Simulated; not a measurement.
# C_O (0) in a 54-atom cell of SrO (Fm-3m)

Wanted: the geometry of C_O at charge 0 in SrO (Fm-3m), and the states that it brings. We take a cell of 54 host atoms with 1 O taken out and 1 C put in.

Program: an electronic-structure code. Level of theory: plane-wave PAW DFT, r2SCAN; relaxation and single points of a defect supercell. Results are calculated unless marked as measured.

**1. Starting point**

The cell holds 54 atoms: 27 Sr, 26 O and 1 C. Cell: a = 10.947 Å, b = 10.947 Å, c = 10.947 Å, α = 60.0°, β = 60.0°, γ = 60.0°. It derives from SrO (space group Fm-3m). Nearest the centre at fractional (0.667, 0.667, 0.333): C52 at 0.00 Å, Sr27 at 2.58 Å, Sr33 at 2.58 Å, Sr31 at 2.58 Å, Sr43 at 2.58 Å, Sr45 at 2.58 Å, Sr49 at 2.58 Å, O46 at 3.65 Å.

Known beforehand: the electronic dielectric constant, 3.86, and the static one, 21.43, computed on the host (DFPT, PBEsol, on the r2SCAN cell), and a cell off the functional's own equilibrium shifts the ionic part.

The cell's shortest repeat is 10.9 Å.

Spin is on, and the cell's moment is fixed at 2 μB.

**2. Relaxation, r2SCAN**

Each atom starts 0.05 Å or so off its site in a random direction: a symmetric start keeps its symmetry, and would miss off-centre moves and Jahn–Teller distortions. Forces are taken at one point at (¼, ¼, ¼). The moment is locked at 2 μB to get this spin state; other moments, where tried, are runs of their own.

File q0_M2.relax/input.yaml:

```yaml
crystal:
  lattice:
    - [0.0, 7.74040792, 7.74040792]
    - [7.74040792, 0.0, 7.74040792]
    - [7.74040792, 7.74040792, 0.0]
  atoms:
    - { symbol: Sr, position: [0.16666667, 0.16666667, 0.16666667] }
    - { symbol: O, position: [0.0, 0.0, 0.0] }
    - { symbol: Sr, position: [0.16666667, 0.16666667, 0.5] }
    - { symbol: O, position: [0.0, 0.0, 0.33333333] }
    - { symbol: Sr, position: [0.16666667, 0.16666667, 0.83333333] }
    - { symbol: O, position: [0.0, 0.0, 0.66666667] }
    - { symbol: Sr, position: [0.16666667, 0.5, 0.16666667] }
    - { symbol: O, position: [0.0, 0.33333333, 0.0] }
    - { symbol: Sr, position: [0.16666667, 0.5, 0.5] }
    - { symbol: O, position: [0.0, 0.33333333, 0.33333333] }
    - { symbol: Sr, position: [0.16666667, 0.5, 0.83333333] }
    - { symbol: O, position: [0.0, 0.33333333, 0.66666667] }
    - { symbol: Sr, position: [0.16666667, 0.83333333, 0.16666667] }
    - { symbol: O, position: [0.0, 0.66666667, 0.0] }
    - { symbol: Sr, position: [0.16666667, 0.83333333, 0.5] }
    - { symbol: O, position: [0.0, 0.66666667, 0.33333333] }
    - { symbol: Sr, position: [0.16666667, 0.83333333, 0.83333333] }
    - { symbol: O, position: [0.0, 0.66666667, 0.66666667] }
    - { symbol: Sr, position: [0.5, 0.16666667, 0.16666667] }
    - { symbol: O, position: [0.33333333, 0.0, 0.0] }
    - { symbol: Sr, position: [0.5, 0.16666667, 0.5] }
    - { symbol: O, position: [0.33333333, 0.0, 0.33333333] }
    - { symbol: Sr, position: [0.5, 0.16666667, 0.83333333] }
    - { symbol: O, position: [0.33333333, 0.0, 0.66666667] }
    - { symbol: Sr, position: [0.5, 0.5, 0.16666667] }
    - { symbol: O, position: [0.33333333, 0.33333333, 0.0] }
    - { symbol: Sr, position: [0.5, 0.5, 0.5] }
    - { symbol: O, position: [0.33333333, 0.33333333, 0.33333333] }
    - { symbol: Sr, position: [0.5, 0.5, 0.83333333] }
    - { symbol: O, position: [0.33333333, 0.33333333, 0.66666667] }
    - { symbol: Sr, position: [0.5, 0.83333333, 0.16666667] }
    - { symbol: O, position: [0.33333333, 0.66666667, 0.0] }
    - { symbol: Sr, position: [0.5, 0.83333333, 0.5] }
    - { symbol: O, position: [0.33333333, 0.66666667, 0.33333333] }
    - { symbol: Sr, position: [0.5, 0.83333333, 0.83333333] }
    - { symbol: O, position: [0.33333333, 0.66666667, 0.66666667] }
    - { symbol: Sr, position: [0.83333333, 0.16666667, 0.16666667] }
    - { symbol: O, position: [0.66666667, 0.0, 0.0] }
    - { symbol: Sr, position: [0.83333333, 0.16666667, 0.5] }
    - { symbol: O, position: [0.66666667, 0.0, 0.33333333] }
    - { symbol: Sr, position: [0.83333333, 0.16666667, 0.83333333] }
    - { symbol: O, position: [0.66666667, 0.0, 0.66666667] }
    - { symbol: Sr, position: [0.83333333, 0.5, 0.16666667] }
    - { symbol: O, position: [0.66666667, 0.33333333, 0.0] }
    - { symbol: Sr, position: [0.83333333, 0.5, 0.5] }
    - { symbol: O, position: [0.66666667, 0.33333333, 0.33333333] }
    - { symbol: Sr, position: [0.83333333, 0.5, 0.83333333] }
    - { symbol: O, position: [0.66666667, 0.33333333, 0.66666667] }
    - { symbol: Sr, position: [0.83333333, 0.83333333, 0.16666667] }
    - { symbol: O, position: [0.66666667, 0.66666667, 0.0] }
    - { symbol: Sr, position: [0.83333333, 0.83333333, 0.5] }
    - { symbol: C, position: [0.66666667, 0.66666667, 0.33333333] }
    - { symbol: Sr, position: [0.83333333, 0.83333333, 0.83333333] }
    - { symbol: O, position: [0.66666667, 0.66666667, 0.66666667] }
  host:
    repeats: [3, 3, 3]
    atoms:
      - { symbol: Sr, position: [0.5, 0.5, 0.5] }
      - { symbol: O, position: [0.0, 0.0, 0.0] }
basis:
  ecutwfc: 500
  xc_grid: 2
hamiltonian:
  xc: r2scan
  pseudopotentials: { kind: paw, paw: { folder: soft_1 } }
kpoints:
  mp_grid: { grid: [1, 1, 1], shift: [0.25, 0.25, 0.25] }
magnetization:
  spin_polarized: true
  initial_magnetization: 2
  spin_locking: { lock_magnetization: hard }
scf:
  occupations: { method: fixed }
  max_iter: 80
output:
  forces: true
  charged_corrections:
    epsilon: 3.86
    static_epsilon: 21.43
    defect_position: [0.666667, 0.666667, 0.333333]
relax:
  f_tol: 0.02
  max_steps: 80
  random_displacement: { amplitude: 0.05, seed: 2886 }
checkpoint:
  write: "../q0_M2.relax.run"
  compress: false
  write_wavefunctions: true
  write_every: 100000
```

Started as:

```sh
dft run input.yaml --threads 4 --pin off --max-ram 15073MiB --backend cpu --events-out ev --progress --plain --runs-dir out
```

Numbers of over 12 decimals in the logs are rounded to 6 here.

Log:

```text
[... repeated set-up lines and file paths are left out, and long positions are rounded to six places ...]
Warning: This run holds its total moment fixed (magnetization.spin_locking.lock_magnetization: hard) and mixes its density by anderson or broyden (scf.mixing.algorithm, typed or taken by auto). [...]
Engine: dft, x86_64-unknown-linux-gnu
Pseudopotentials: kind: paw
Pseudopotential: Sr, paw, valence charge 10, recommended cutoff 500 eV (meta_gga), soft_1/Sr.paw
Pseudopotential: O, paw, valence charge 6, recommended cutoff 500 eV (meta_gga), soft_1/O.paw
Pseudopotential: C, paw, valence charge 4, recommended cutoff 500 eV (meta_gga), soft_1/C.paw
Functional definition: r2SCAN
  parameter k0 = 0.174
  parameter k1 = 0.065
  parameter a1 = 4.9479
  exchange = r2scan_x(k0 = k0, k1 = k1, a1 = a1)
  correlation = r2scan_c
Crystal: 54 atoms, lattice volume = 927.516 Å³
Basis set: ecut = 500 eV, 23505 PW (Γ), exchange–correlation on 160×160×160 points (8 copies of the dense FFT grid, shifted against one another)
Bands: 270, of which v1, the nominal top of the filled ones, is band 215 counted from 1 (214 counted from 0)
Symmetry: 1 space group operations
k-points: 1
Non-local potential: Sr, projectors of the file, l = 0: 3, l = 1: 2, l = 2: 2
Non-local potential: O, projectors of the file, l = 0: 2, l = 1: 2, l = 2: 1
Non-local potential: C, projectors of the file, l = 0: 2, l = 1: 2, l = 2: 1
PAW form: soft (Blöchl's): semilocal exchange-correlation on the pseudo side does not see the compensation charge
PAW frozen core: Sr, regenerated for the run's functional (the file was generated under x = pbe(κ = 0.804, μ = 0.219515), c = pbe(β = 0.066725))
PAW frozen core: O, regenerated for the run's functional (the file was generated under x = pbe(κ = 0.804, μ = 0.219515), c = pbe(β = 0.066725))
PAW frozen core: C, regenerated for the run's functional (the file was generated under x = pbe(κ = 0.804, μ = 0.219515), c = pbe(β = 0.066725))
PAW one-centre angular grid: Sr, 302 points (default); XC on 160 Gauss nodes
PAW one-centre angular grid: O, 302 points (default); XC on 160 Gauss nodes
PAW one-centre angular grid: C, 302 points (default); XC on 219 of its mesh's 2255 points in the sphere
Initial density: superposition of atomic densities (chi_scale 0.1, normalization cell, long waves kept (reshape's long-wave potential 0.31 eV rms))
Starting moments: Σ|m| = 2 μB on 54 of 54 sites
Initial wavefunctions: pseudopotential atomic-orbital guess
Functional: x = r2scan, c = r2scan; τ floored in thin density (d = 2e-4 eV/Å³)
SCF iter   1: F=—  HF=-111116.875914 eV  |F-HF|=—  |Δ(HF+E_count)|=         —  Δρ=4.76e-2 (↑4.32e-2 ↓4.76e-2)  dr2=1.08e2  dr2_τ=8.65e-1  dr2_m=2.16e-1  M=2.000 μB ∫|m|=2.116 μB  β_m=1.20  ethr=3.10e-3  ⟨swp⟩=13.0  Hψ=2504  notcnv=0  defer=102
preconditioner: auto → Resta (q_TF=auto, 2.400 Å⁻¹)  ε∞=3.2  [insulator: Δε(μ)=0.105 eV  Ē_g=15.971 eV  n_scr=180 (ndim 8)  ℏωp=23.6 eV  f_vac=0.000  ε∞_Penn≈3.2]
spin=Collinear: Resta preconditioning applied to the charge; magnetization (m = ρ↑ − ρ↓) channel mixes plain (no charge-response kernel on spin).
SCF iter   2: F=—  HF=-111103.243706 eV  |F-HF|=—  |Δ(HF+E_count)|=    1.36e1  Δρ=2.01e-2 (↑1.76e-2 ↓2.01e-2)  dr2=1.05e1  dr2_τ=5.32e-1  dr2_m=8.59e-1  M=2.000 μB ∫|m|=2.365 μB  β_m=1.20  ethr=3.10e-3  ⟨swp⟩=7.0  Hψ=1070  notcnv=0  defer=108  κ⁻¹=1.0e0(r=1)
SCF iter   3: F=—  HF=-111105.214988 eV  |F-HF|=—  |Δ(HF+E_count)|=    1.97e0  Δρ=1.15e-2 (↑1.11e-2 ↓1.15e-2)  dr2=5.44e0  dr2_τ=4.11e-2  dr2_m=1.35e-2  M=2.000 μB ∫|m|=2.330 μB  β_m=1.20  ethr=2.44e-3  ⟨swp⟩=3.0  Hψ=756  notcnv=0  defer=105  κ⁻¹=3.1e-2(r=2)
SCF iter   4: F=—  HF=-111106.291283 eV  |F-HF|=—  |Δ(HF+E_count)|=    1.08e0  Δρ=7.24e-3 (↑7.24e-3 ↓7.05e-3)  dr2=2.12e0  dr2_τ=1.78e-2  dr2_m=1.09e-2  M=2.000 μB ∫|m|=2.250 μB  β_m=1.20  ethr=1.26e-3  ⟨swp⟩=2.5  Hψ=665  notcnv=0  defer=106  κ⁻¹=7.8e-3(r=3)
SCF iter   5: F=—  HF=-111106.826934 eV  |F-HF|=—  |Δ(HF+E_count)|=   5.36e-1  Δρ=2.71e-3 (↑2.35e-3 ↓2.71e-3)  dr2=1.66e-1  dr2_τ=2.81e-3  dr2_m=5.58e-3  M=2.000 μB ∫|m|=2.156 μB  β_m=1.20  ethr=4.92e-4  ⟨swp⟩=4.0  Hψ=779  notcnv=0  defer=106  κ⁻¹=1.1e-3(r=4)
SCF iter   6: F=—  HF=-111106.865379 eV  |F-HF|=—  |Δ(HF+E_count)|=   3.84e-2  Δρ=1.47e-3 (↑1.40e-3 ↓1.47e-3)  dr2=5.05e-2  dr2_τ=8.86e-4  dr2_m=3.80e-4  M=2.000 μB ∫|m|=2.130 μB  β_m=1.20  ethr=3.87e-5  ⟨swp⟩=4.0  Hψ=762  notcnv=0  defer=106  κ⁻¹=2.4e-4(r=5)
SCF iter   7: F=—  HF=-111106.883942 eV  |F-HF|=—  |Δ(HF+E_count)|=   1.86e-2  Δρ=6.55e-4 (↑5.92e-4 ↓6.55e-4)  dr2=9.71e-3  dr2_τ=2.11e-4  dr2_m=1.94e-4  M=2.000 μB ∫|m|=2.122 μB  β_m=1.20  ethr=1.17e-5  ⟨swp⟩=3.0  Hψ=679  notcnv=0  defer=106  κ⁻¹=5.4e-5(r=6)
SCF iter   8: F=—  HF=-111106.890406 eV  |F-HF|=—  |Δ(HF+E_count)|=   6.46e-3  Δρ=3.13e-4 (↑2.21e-4 ↓3.13e-4)  dr2=1.76e-3  dr2_τ=3.08e-5  dr2_m=6.89e-5  M=2.000 μB ∫|m|=2.119 μB  β_m=1.20  ethr=2.26e-6  ⟨swp⟩=3.5  Hψ=823  notcnv=0  defer=106  κ⁻¹=1.0e-5(r=7)
SCF iter   9: F=—  HF=-111106.891227 eV  |F-HF|=—  |Δ(HF+E_count)|=   8.21e-4  Δρ=2.12e-4 (↑1.46e-4 ↓2.12e-4)  dr2=8.10e-4  dr2_τ=6.58e-6  dr2_m=1.50e-5  M=2.000 μB ∫|m|=2.119 μB  β_m=1.20  ethr=4.09e-7  ⟨swp⟩=3.0  Hψ=928  notcnv=0  defer=106  κ⁻¹=2.1e-6(r=8)
SCF iter  10: F=—  HF=-111106.891511 eV  |F-HF|=—  |Δ(HF+E_count)|=   2.84e-4  Δρ=1.81e-4 (↑1.14e-4 ↓1.81e-4)  dr2=6.00e-4  dr2_τ=2.11e-6  dr2_m=1.21e-5  M=2.000 μB ∫|m|=2.118 μB  β_m=1.20  ethr=1.88e-7  ⟨swp⟩=3.0  Hψ=768  notcnv=0  defer=106  κ⁻¹=4.8e-6(r=8)
SCF iter  11: F=—  HF=-111106.891794 eV  |F-HF|=—  |Δ(HF+E_count)|=   2.83e-4  Δρ=1.38e-4 (↑8.21e-5 ↓1.38e-4)  dr2=3.79e-4  dr2_τ=5.17e-7  dr2_m=7.57e-6  M=2.000 μB ∫|m|=2.117 μB  β_m=1.20  ethr=1.40e-7  ⟨swp⟩=3.5  Hψ=961  notcnv=0  defer=106  κ⁻¹=3.1e-6(r=8)
SCF iter  12: F=—  HF=-111106.891948 eV  |F-HF|=—  |Δ(HF+E_count)|=   1.54e-4  Δρ=1.11e-4 (↑7.50e-5 ↓1.11e-4)  dr2=2.51e-4  dr2_τ=1.17e-6  dr2_m=4.19e-6  M=2.000 μB ∫|m|=2.115 μB  β_m=1.20  ethr=8.82e-8  ⟨swp⟩=4.0  Hψ=1004  notcnv=0  defer=106  κ⁻¹=4.6e-6(r=8)
SCF iter  13: F=—  HF=-111106.892128 eV  |F-HF|=—  |Δ(HF+E_count)|=   1.81e-4  Δρ=5.91e-5 (↑4.41e-5 ↓5.91e-5)  dr2=7.61e-5  dr2_τ=5.70e-7  dr2_m=1.27e-6  M=2.000 μB ∫|m|=2.113 μB  β_m=1.20  ethr=5.84e-8  ⟨swp⟩=4.5  Hψ=1117  notcnv=0  defer=106  κ⁻¹=3.1e-5(r=8)
SCF iter  14: F=—  HF=-111106.892157 eV  |F-HF|=—  |Δ(HF+E_count)|=   2.92e-5  Δρ=4.46e-5 (↑3.19e-5 ↓4.46e-5)  dr2=4.47e-5  dr2_τ=2.43e-7  dr2_m=6.56e-7  M=2.000 μB ∫|m|=2.112 μB  β_m=1.20  ethr=1.77e-8  ⟨swp⟩=4.0  Hψ=1024  notcnv=0  defer=106  κ⁻¹=8.5e-5(r=8)
[...]
SCF iter   6: F=—  HF=-111107.604162 eV  |F-HF|=—  |Δ(HF+E_count)|=   1.61e-4  Δρ=7.54e-5 (↑4.84e-5 ↓7.54e-5)  dr2=1.48e-4  dr2_τ=2.15e-7  dr2_m=2.11e-6  M=2.000 μB ∫|m|=2.103 μB  β_m=1.20  ethr=6.38e-8  ⟨swp⟩=4.0  Hψ=1012  notcnv=0  defer=100  κ⁻¹=1.6e-4(r=5)
SCF iter   7: F=—  HF=-111107.604256 eV  |F-HF|=—  |Δ(HF+E_count)|=   9.40e-5  Δρ=3.49e-5 (↑2.90e-5 ↓3.49e-5)  dr2=4.30e-5  dr2_τ=2.27e-7  dr2_m=2.99e-7  M=2.000 μB ∫|m|=2.101 μB  β_m=1.20  ethr=3.45e-8  ⟨swp⟩=4.0  Hψ=1040  notcnv=0  defer=100  κ⁻¹=1.2e-4(r=6)
SCF iter   8: F=—  HF=-111107.605985 eV  |F-HF|=—  |Δ(HF+E_count)|=   1.73e-3  Δρ=1.70e-5 (↑1.70e-5 ↓1.54e-5)  dr2=8.93e-6  dr2_τ=7.39e-8  dr2_m=1.13e-7  M=2.000 μB ∫|m|=2.101 μB  β_m=1.20  ethr=9.99e-9  ⟨swp⟩=4.0  Hψ=1001  notcnv=0  defer=98  κ⁻¹=1.2e-4(r=7)
SCF iter   9: F=—  HF=-111107.605987 eV  |F-HF|=—  |Δ(HF+E_count)|=   1.96e-6  Δρ=8.93e-6 (↑6.87e-6 ↓8.93e-6)  dr2=1.67e-6  dr2_τ=1.70e-8  dr2_m=2.98e-8  M=2.000 μB ∫|m|=2.101 μB  β_m=1.20  ethr=2.08e-9  ⟨swp⟩=3.0  Hψ=768  notcnv=0  defer=98  κ⁻¹=1.0e-4(r=8)
SCF iter  10: F=—  HF=-111107.605988 eV  |F-HF|=—  |Δ(HF+E_count)|=   7.02e-7  Δρ=6.08e-6 (↑4.64e-6 ↓6.08e-6)  dr2=7.73e-7  dr2_τ=5.34e-9  dr2_m=1.11e-8  M=2.000 μB ∫|m|=2.101 μB  β_m=1.20  ethr=3.87e-10  ⟨swp⟩=3.5  Hψ=929  notcnv=0  defer=98  κ⁻¹=4.4e-4(r=8)
SCF iter  11: F=—  HF=-111107.605988 eV  |F-HF|=—  |Δ(HF+E_count)|=   3.16e-7  Δρ=3.46e-6 (↑2.43e-6 ↓3.46e-6)  dr2=2.82e-7  dr2_τ=9.11e-10  dr2_m=6.31e-9  M=2.000 μB ∫|m|=2.101 μB  β_m=1.20  ethr=1.80e-10  ⟨swp⟩=4.0  Hψ=958  notcnv=0  defer=98  κ⁻¹=4.7e-4(r=8)
SCF iter  12: F=—  HF=-111107.605988 eV  |F-HF|=—  |Δ(HF+E_count)|=   4.42e-8  Δρ=2.46e-6 (↑1.73e-6 ↓2.46e-6)  dr2=1.50e-7  dr2_τ=3.73e-10  dr2_m=2.32e-9  M=2.000 μB ∫|m|=2.101 μB  β_m=1.20  ethr=6.56e-11  ⟨swp⟩=4.0  Hψ=985  notcnv=0  defer=98  κ⁻¹=2.0e-4(r=8)
SCF iter  13: F=-111107.605988 eV  HF=-111107.605988 eV  |F-HF|=2.70e-8  |Δ(HF+E_count)|=   9.34e-9  Δρ=1.73e-6 (↑1.23e-6 ↓1.73e-6)  dr2=7.49e-8  dr2_τ=2.11e-10  dr2_m=1.45e-9  M=2.000 μB ∫|m|=2.101 μB  ethr=2.33e-11  ⟨swp⟩=5.5  Hψ=1814  notcnv=0
SCF 6 converged in 13 iterations: F = -111107.605988 eV  dr2 = 7.49e-8
relax step   6: F+E_penalty+E_count = -111107.60598833 eV  Δ(F+E_penalty+E_count) = -9.740e-4 eV  max|allowed force component| = 1.524e-2 eV/Å  Δτ_max = 0.0086 Å  (13 SCF iters, accepted)
NSCF: frozen V_eff on 1 k-points
the search or the solves at the SCF's close may have found levels that the self-consistency loop had missed (the run counts none). By its estimate they hold under 1e-12 electrons; where the run keeps them, the occupations were computed again with them
the band table was solved once a step of the walk had ended and its energy, with any forces and stress, was formed, with the checks that follow a solve (2820 applications of the Hamiltonian). They found nothing against the state; [...]
iter 1 solved again at ethr=1.75e-11 eV; its pass at ethr=3.10e-3 eV (dr2=7.51e-8 eV) is discarded
SCF iter   1: F=—  HF=-111107.605988 eV  |F-HF|=—  |Δ(HF+E_count)|=         —  Δρ=1.73e-6 (↑1.23e-6 ↓1.73e-6)  dr2=7.49e-8  dr2_τ=2.12e-10  dr2_m=1.45e-9  M=2.000 μB ∫|m|=2.101 μB  β_m=1.20  ethr=1.75e-11  ⟨swp⟩=1.0  Hψ=1502  notcnv=0
SCF iter   2: F=-111107.605988 eV  HF=-111107.605988 eV  |F-HF|=9.76e-9  |Δ(HF+E_count)|=   9.66e-9  Δρ=1.51e-6 (↑1.04e-6 ↓1.51e-6)  dr2=5.85e-8  dr2_τ=1.06e-10  dr2_m=6.65e-10  M=2.000 μB ∫|m|=2.101 μB  ethr=1.74e-11  ⟨swp⟩=4.0  Hψ=1143  notcnv=0
SCF 7 converged in 2 iterations: F = -111107.605988 eV  dr2 = 5.85e-8
NSCF: frozen V_eff on 1 k-points
the band table was solved once a step of the walk had ended and its energy, with any forces and stress, was formed, with the checks that follow a solve (1930 applications of the Hamiltonian). They found nothing against the state; [...]
SCF converged after 2 iterations
Stability not checked: this state was not tested for a lower state beside it, because the mixer in use, unlike msr1, does not test its closes by its own steps (another_mixer; see scf.mixing.algorithm and scf.lower_state_search)
Magnetization: 2.0000 μB (216.0000 up, 214.0000 down)
Absolute magnetization: 2.0999 μB (∫|ρ↑−ρ↓|, with the PAW one-centre terms)
Spin contamination: 0.0107 ħ² per cell (⟨S²⟩ above its minimum at these occupations)
Per-site moments (μB) at R_I (Å): [(-9.41373715297395e-5, 1.058202), (0.013066, 1.036263), (-9.370331378576473e-5, 1.058547), [... 51 left out ...]
Free energy (F): -111107.605988 eV
Harris-Foulkes:  -111107.605988 eV  (|F-HF|=9.76e-9)
Internal energy: -111107.605988 eV  (E = F + TS)
E sigma→0 (E₀):  -111107.605988 eV
Fermi energy:    9.268604 (↑ 8.723608, ↓ 9.268604) eV
--- Per-component energies (eV) ---
  E_band       = -1904.243335
  E_kinetic    = 10870.166617
  E_local      = -23791.743916  (includes V_loc(G=0)·N_el)
  E_nonlocal   = 7649.151920
  E_hartree    = 6346.750044
  E_xc         = -6403.441881
  E_vxc        = -7407.310889  (∫ρ·V_xc dr)
  E_paw        = -77597.443954  (= ΣΔE_a)
  E_vpaw       = -2341.221456  (= ΣTr[D̂ρ^β])
  E_aug_tail   = 0.007268  (compensation charges beyond the density's cutoff)
  E_vtau       = 423.206940  (kinetic-family band-sum trace: ∫τ·v_τ [+ j·A + Jᵃ·Aᵃ] dr)
  E_ewald      = -28176.253867
  E_core_change = -4.798221  (= ΣΔE_core)
  E_smearing   = -0.000000  (= −TS)
  E_closure    = 0.000000  (closes the sum)
  Σ components = -111107.605988   (vs F -111107.605988, Δ=0.00e0)
--- Forces (eV/Å), atoms counted from 1 ---
  atom   1  Sr     0.00367106    -0.00324911    -0.00445532
  atom   2  O     -0.00083397     0.00051421     0.00938645
  [... 24 atoms left out ...]
  atom  27  Sr    -0.00738876    -0.00232845    -0.00544288
  [... 3 atoms left out ...]
  atom  31  Sr    -0.00162622     0.00650261    -0.00828249
  [... 1 atom left out ...]
  atom  33  Sr    -0.00374955     0.00011135    -0.00094562
  [... 2 atoms left out ...]
  atom  36  O      0.00935647     0.00055587    -0.00420120
  [... 6 atoms left out ...]
  atom  43  Sr    -0.00628043     0.00671911    -0.00710991
  [... 1 atom left out ...]
  atom  45  Sr    -0.00552234     0.00181437     0.00493234
  [... 2 atoms left out ...]
  atom  48  O      0.00155125    -0.00030735    -0.00156855
  atom  49  Sr     0.00125837     0.00789098     0.00196855
  [... 2 atoms left out ...]
  atom  52  C      0.00206179     0.00021561     0.00280337
  [... 1 atom left out ...]
  atom  54  O      0.00152638    -0.00141035     0.00250338
  max |Σ_I F_I| component: 1.35e-3 eV/Å
--- Band table (eV) ---
  k-point 0 ↑: bands = ["-25.8410", "-25.7917", "-25.7729", "-25.7606", [... 262 left out ...] "15.5218", "15.5471", "15.5538", "15.8246"]
  k-point 0 ↓: bands = ["-25.8339", "-25.7825", "-25.7570", "-25.7530", [... 262 left out ...] "15.5314", "15.5642", "15.5707", "15.8936"]
--- Relaxed structure (6 steps of the walk, 6 accepted, 0 SCFs on fresh bases) ---
  F+E_penalty+E_count = -111107.60598833 eV   max|allowed force component| = 1.524e-2 eV/Å
  atoms:
    - { symbol: Sr, position: [0.167148, 0.166396, 0.166440] }
    - { symbol: O, position: [-0.000680, 0.000129, -0.000258] }
    [... 24 atoms left out ...]
    - { symbol: Sr, position: [0.495892, 0.496035, 0.502900] }
    [... 3 atoms left out ...]
    - { symbol: Sr, position: [0.495822, 0.837354, 0.161496] }
    [... 1 atom left out ...]
    - { symbol: Sr, position: [0.492723, 0.841665, 0.507433] }
    [... 2 atoms left out ...]
    - { symbol: O, position: [0.331693, 0.667573, 0.667306] }
    [... 6 atoms left out ...]
    - { symbol: Sr, position: [0.839782, 0.492867, 0.158273] }
    [... 1 atom left out ...]
    - { symbol: Sr, position: [0.836578, 0.497139, 0.504342] }
    [... 2 atoms left out ...]
    - { symbol: O, position: [0.666351, 0.333473, 0.666563] }
    - { symbol: Sr, position: [0.836512, 0.838390, 0.162958] }
    [... 2 atoms left out ...]
    - { symbol: C, position: [0.666178, 0.667115, 0.332964] }
    [... 1 atom left out ...]
    - { symbol: O, position: [0.665885, 0.667285, 0.669837] }
```

Elapsed: 4.2 min, on 4 threads of Intel Xeon Platinum 8223CL at 3.00GHz (Skylake/Cascade Lake), shared host; peak memory 3.9 GiB; 16 min of CPU time.

[end of part 1 of 3]

[Logs are printed without paths, hosts, clocks, repeated set-up lines and the standing remarks that a program may print on its own settings, such as how far it seeks lower states.]

[Hosts, paths, dates, database ids (printed as entryN), source tags and the programs' standing remarks are cut or masked in the printed files.]

[A defect's name tells the site on which it was built; relaxed atoms can leave that site.]

[For some hosts the program warned that the k-mesh of the response run may be too coarse for force constants and the static dielectric constant; such warnings are not shown here.]
